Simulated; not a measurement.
# Lu (P6_3/mmc): coupling and resistivity by level of theory, part 2 of 5

Each step names its level of theory.

So far. Step 2 (Tight relaxation): The largest force is now zero by symmetry and the largest stress component 0.0070 GPa. Step 3 (Tight relaxation (LDA, PAW)): The largest force is now zero by symmetry and the largest stress component 7.1e-4 GPa, small enough for phonons.

## 4. Electron–phonon run: LDA at its own relaxed cell (continued)

Level of this step: DFT LDA, scalar-relativistic, plane waves, PAW.

Solved on the 3×3×2 mesh alone; all other wavevectors are interpolated. The phonon branches at the labelled points (cm⁻¹):

```
    point  branch 1  branch 2  branch 3  branch 4  branch 5  branch 6
        Γ         0         0         0        80        80       133
  halfway        48        50        75        94        99       130
        M        66        73       106       108       112       120
  halfway        78        79       101       106       113       115
        K        94        94        95        95       102       118
  halfway        56        61        75       101       101       128
        Γ         0         0         0        80        80       133
  halfway        28        28        45        73        73       120
        A        54        54        54        54        88        88
  halfway        69        69        69        69        99        99
        L        69        69        79        79       116       116
  halfway        59        59        91        91       113       113
        H        54        54       101       101       109       109
  halfway        63        63        80        80       102       102
        A        54        54        54        54        88        88
jump to L        69        69        79        79       116       116
  halfway        65        68        95        97       111       120
        M        66        73       106       108       112       120
jump to H        54        54       101       101       109       109
  halfway        71        71       100       106       106       111
        K        94        94        95        95       102       118
```

The phonon branches as a text plot (rows in cm⁻¹):

```
    130 |*****           *******
    125 |     **
    119 |       **  *** *       *                       *****   *
    113 |       ****   **                *****          *** *  *
    108 |     ******   **        *      *     *****        ****
    102 |    ***  * ***  *             *      **   *       * * **
     97 |    **    ***    *       *   *      *  *   *     *  ** *
     91 |  **       * **   *        **           *   **  *      *
     86 | ** *      * ***   *      *        *     *    * *
     80 |*         *   **    ***  *      ***       *    *      *
     75 |       ***     **      *      **           *   *   *
     69 |      * *               *    *****          *   ***
     64 |   * ***        **      *   *     **     ***** ***** *
     58 |    **          *        ***        *   *    **     *
     53 |    *            **       *          ***
     47 |  *              *     * *
     42 |   *                    *
     36 |                  **
     30 | **                    *
     25 |                   *
     19 | *                  * *
     14 |*                   * *
      8 |*
      3 |                     *
         Γ      M    K        Γ   A       L    H       A|L M|H  K
```

Table of Eliashberg function α²F by phonon energy; read off at these points:

```
phonon energy (meV)      α²F   α²F tr
               1.00   3.9e-5        0
               1.50   2.0e-4   1.0e-4
               2.00   7.8e-4   2.3e-4
               2.50  0.00231   8.4e-4
               3.00  0.00430  0.00185
               3.50  0.00718  0.00366
               4.00   0.0111  0.00665
               4.50   0.0174   0.0116
               5.00   0.0257   0.0184
               5.50   0.0398   0.0302
               6.00   0.0614   0.0501
               6.50    0.312    0.353
               6.78    0.531    0.658
               7.00    0.515    0.640
               7.50    0.478    0.559
               8.00    0.379    0.453
               8.50    0.312    0.367
               9.00    0.248    0.233
               9.50    0.331    0.337
              10.00    0.388    0.422
              10.21    0.414    0.469
              10.50    0.361    0.406
              11.00    0.374    0.410
              11.50    0.308    0.332
              12.00    0.306    0.337
              12.50    0.272    0.291
              13.00    0.390    0.451
              13.12    0.566    0.679
              13.50    0.498    0.616
              14.00    0.267    0.317
              14.50    0.106    0.114
              15.00   0.0488   0.0487
              15.50   0.0278   0.0248
              16.00   0.0128  0.00957
```

Resistivity, by row:

```
T (K)  ρ_xx (μΩ cm)    ρ_yy    ρ_zz  ρ by Ziman's lowest order, mean  ρ by relaxation times, mean  within 2 % of the coarser mesh
   20        0.3596  0.3596  0.1836                           0.4965                       0.3117                              no
   50         5.324   5.324   2.895                                5                        4.287                              no
   80         11.36   11.36   6.151                            10.08                        9.063                              no
  100         15.17   15.17   8.212                            13.35                        12.09                              no
  150         24.28   24.28   13.16                            21.26                        19.36                              no
  200         33.13   33.13      18                            29.01                        26.43                              no
  273         45.91   45.91   25.03                            40.25                        36.66                              no
  300         50.64   50.64   27.62                            44.42                        40.44                              no
  400         68.27   68.27   37.24                            60.01                        54.56                              no
  500         86.23   86.23   46.91                            75.94                        68.92                              no
  600         104.5   104.5   56.65                            92.25                        83.52                              no
  800         141.8   141.8   76.42                            125.8                        113.3                              no
```

Some points of the scattering mesh along the symmetry lines, up to three branches each (those of largest λ), at most 39 rows; the frequencies are those of the scattering step, which can differ from the solved and plainly interpolated ones; single rows converge slowly. Mode couplings:

```
    q1      q2     q3  branch  ħω (meV)     λ_q  half width (meV)
0.3333       0      0       1       6.9  0.0934            0.0198
0.3333       0      0       3      10.9   0.106            0.0563
0.3333       0      0       5     12.43   0.132            0.0911
0.3333  0.3333      0       1     10.76   0.184            0.0951
0.3333  0.3333      0       2     10.76   0.184            0.0951
0.3333  0.3333      0       6     13.81   0.133             0.113
     0       0  0.125       3      3.07  0.0969           0.00405
     0       0  0.125       4      8.73  0.0954            0.0324
     0       0  0.125       5      8.73  0.0954            0.0324
0.0833       0    0.5       3      6.74  0.0753            0.0152
0.0833       0    0.5       4      6.74  0.0753            0.0152
0.0833       0    0.5       5     11.33   0.073            0.0417
0.4167       0    0.5       1      8.44   0.189            0.0601
0.4167       0    0.5       2      8.44   0.189            0.0601
0.4167       0    0.5       3      9.53   0.103            0.0417
  0.25    0.25    0.5       1      6.62   0.317            0.0617
  0.25    0.25    0.5       2      6.62   0.317            0.0617
  0.25    0.25    0.5       3     11.44  0.0843            0.0491
   0.5       0  0.375       1         8   0.208            0.0592
   0.5       0  0.375       3      9.47   0.169            0.0675
   0.5       0  0.375       5      12.9   0.145             0.107
0.3333  0.3333    0.5       1       6.3   0.396              0.07
0.3333  0.3333    0.5       2       6.3   0.396              0.07
0.3333  0.3333    0.5       3     12.25  0.0996            0.0666
0.3333  0.3333      0       1     10.76   0.184            0.0951
0.3333  0.3333      0       2     10.76   0.184            0.0951
0.3333  0.3333      0       6     13.81   0.133             0.113
```

Largest shares of lambda; single rows converge slowly. Strongest modes:

```
     q1      q2     q3  star  branch  ħω (meV)     λ_q  half width (meV)
   0.25  0.3333  0.375    24       1     6.471  0.3445           0.06423
 0.1667  0.3333  0.375    24       1     6.637  0.2983           0.05849
   0.25  0.3333  0.375    24       2     7.101  0.2897           0.06502
 0.1667  0.3333   0.25    24       1     6.849  0.2628           0.05487
   0.25  0.3333   0.25    24       1     7.286  0.2624           0.06201
0.08333  0.4167  0.375    24       1     7.266   0.248           0.05828
 0.1667  0.3333  0.375    24       2     7.728  0.2389           0.06352
0.08333  0.4167   0.25    24       1     7.076  0.2387           0.05322
```

300 K. Table of cumulative share of the conductivity by mean free path:

```
mean free path (nm)  along x  along z
              0.891  0.00317  0.00372
                  1  0.00565  0.00385
               1.12  0.00679  0.00496
               1.26   0.0104  0.00884
               1.41   0.0297   0.0375
               1.58   0.0695   0.0638
               1.78    0.196    0.145
               2.00    0.249    0.294
               2.24    0.301    0.496
               2.51    0.497    0.650
               2.82    0.582    0.775
               3.16    0.754    0.848
               3.55    0.839    0.892
               3.98    0.902     0.96
```

Resistivity by mesh:

```
   mesh  T (K)  mean rho (μΩ cm)
12x12x8     20            0.3009
12x12x8    300             42.96
12x12x8    800               120
  6x6x4     20            0.3837
  6x6x4    300             57.41
  6x6x4    800             151.4
```

Phonopy on the run's constants, 19x19x11 mesh, Gaussian sigma 2.0 cm⁻¹. Table of modes, Lu by wavenumber; read off at these points:

wavenumber (cm⁻¹), modes, Lu (1/cm⁻¹/cell) and a bar:
```
    -10.0      0.000 
     -5.0      0.000 
      0.0      0.000 
      5.0      0.000 
     10.0      0.001 
     15.0      0.002 
     20.0      0.002 #
     25.0      0.004 #
     30.0      0.007 ##
     35.0      0.009 ###
     40.0      0.013 ####
     45.0      0.019 #####
     50.0      0.030 #########
     55.0      0.065 ###################
     60.0      0.080 #######################
     65.0      0.080 #######################
     70.0      0.071 #####################
     75.0      0.065 ###################
     80.0      0.070 ####################
     85.0      0.076 ######################
     90.0      0.081 ########################
     95.0      0.086 #########################
    100.0      0.081 ########################
    105.0      0.091 ###########################
    108.3      0.103 ##############################
    110.0      0.099 #############################
    115.0      0.075 ######################
    120.0      0.052 ###############
    125.0      0.025 #######
    130.0      0.015 ####
    135.0      0.002 #
    140.0      0.000
```

Harmonic mean-square displacement, third of the trace. U eq, by row:

```
T (K)  Lu1 U_eq (Å²)  Lu2 U_eq (Å²)
    0        0.00124        0.00124
  100        0.00283        0.00283
  300        0.00789        0.00789
  600        0.01566        0.01566
```

Some states were left unconverged by the eigensolver. By its own test the run is not converged in the mesh. λ = 0.644 and 43.0 μΩ cm at 300 K. The run's own test puts 43 % between its two finest meshes on the component of the resistivity at 300 K that moves most, so it is not converged.

## 5. Tight relaxation (PBEsol, PAW)

The cell is relaxed at this level, with tight thresholds.

This step: DFT PBEsol, scalar-relativistic, plane waves, PAW.

Contents of input.yaml:

```yaml
crystal:
  lattice:
    - [3.5047618326, 0.0, 0.0]
    - [-1.7523809163, 3.0352127812, 0.0]
    - [0.0, 0.0, 5.4630268267]
  atoms:
    - { symbol: Lu, position: [0.3333333333, 0.6666666667, 0.25] }
    - { symbol: Lu, position: [0.6666666667, 0.3333333333, 0.75] }
kpoints:
  mp_grid: { grid: [9, 9, 6] }
hamiltonian:
  xc: pbesol
scf:
  occupations: { method: methfessel_paxton, width: 0.2 }
output:
  forces: true
  stress: true
  eigenvalues: true
relax:
  adjacent_minimum: "off"
  f_tol: 0.001
  max_steps: 60
  cell: { stress_tol: 0.01 }
```

Started as:

```
$ dft run input.yaml --threads 4 --pin off --max-ram 10240MiB --backend cpu --events-out ev --progress --plain --runs-dir out
```

Numbers of over 12 decimals in the logs are rounded to 6 here.

Log:

```text
[the first part of the log is left out]
  E_xc         = -432.770569
  E_vxc        = -514.747476  (∫ρ·V_xc dr)
  E_paw        = -14511.668640  (= ΣΔE_a)
  E_vpaw       = 696.526971  (= ΣTr[D̂ρ^β])
  E_aug_tail   = 0.000067  (compensation charges beyond the density's cutoff)
  E_ewald      = -8613.033344
  E_core_change = 2.384335  (= ΣΔE_core)
  E_smearing   = 0.002208  (= −TS)
  E_closure    = -0.000000  (closes the sum)
  Σ components = -29222.970769   (vs F -29222.970769, Δ=0.00e0)
[...]
--- Stress (GPa, compression-positive) ---
       -0.000220       0.000000      -0.000000
       -0.000000      -0.000220      -0.000000
       -0.000000      -0.000000      -0.000050
  P = ⅓ Tr σ = -0.0002 GPa (-0.002 kbar)
--- Band table (eV; the first three rows and the last of 48) ---
[...]
--- Relaxed structure (5 steps of the walk, 5 accepted, 2 SCFs on fresh bases) ---
[...]
cell:  # Å, volume = 54.9094 Å³
    - [3.444284, 0, 0]
    - [-1.722142, 2.982837, -2.186292359031527e-18]
    - [0, -3.935069686806753e-18, 5.344632]
  atoms:
    - { symbol: Lu, position: [0.333333, 0.666667, 0.25] }
    - { symbol: Lu, position: [0.666667, 0.333333, 0.750000] }
```

Wall time 9 s (4 threads of Arm Neoverse V2, shared host); peak memory 0.4 GiB.

The steps of the relaxation:

```
step  energy less that of the first step (eV)  largest force component (eV/Å)  pressure (GPa)  volume (Å³)
   1                                   0.0000                          0.0000           -2.59        58.11
   2                                  -0.0274                          0.0000            0.39        54.51
   3                                  -0.0279                          0.0000           -0.03        54.95
   4                                  -0.0279                          0.0000            0.00        54.92
   5                                  -0.0271                          0.0000           -0.01        54.92
   6                                  -0.0271                          0.0000            0.00        54.91
   7                                  -0.0271                          0.0000            0.00        54.91
```

The log counts 2 steps on a newly chosen plane-wave basis, not all of them marked here; energy and pressure can jump at such steps.

```
conventional cell, symmetrised  before  after  change
                         a (Å)   3.505  3.444  -1.7 %
                         b (Å)   3.505  3.444  -1.7 %
                         c (Å)   5.463  5.345  -2.2 %
              volume (Å³/atom)   29.06  27.45  -5.5 %
```

The relaxed structure:

```xyz
2
Lattice="3.4443 0.0000 0.0000 -1.7221 2.9828 0.0000 0.0000 0.0000 5.3446" Properties=species:S:1:pos:R:3 pbc="T T T"
Lu    0.0000    1.9886    1.3362
Lu    1.7221    0.9943    4.0085
```

This step gave:

* pressure: -1.63e-4 GPa
* volume per atom: 27.45 Å³

The largest force is now zero by symmetry and the largest stress component 2.2e-4 GPa, small enough for phonons.

[end of part 2 of 5]

[Logs are printed without paths, hosts, clocks, repeated set-up lines and the standing remarks that a program may print on its own settings, such as how far it seeks lower states.]

[Hosts, paths, dates, database ids (printed as entryN), source tags and the programs' standing remarks are cut or masked in the printed files.]
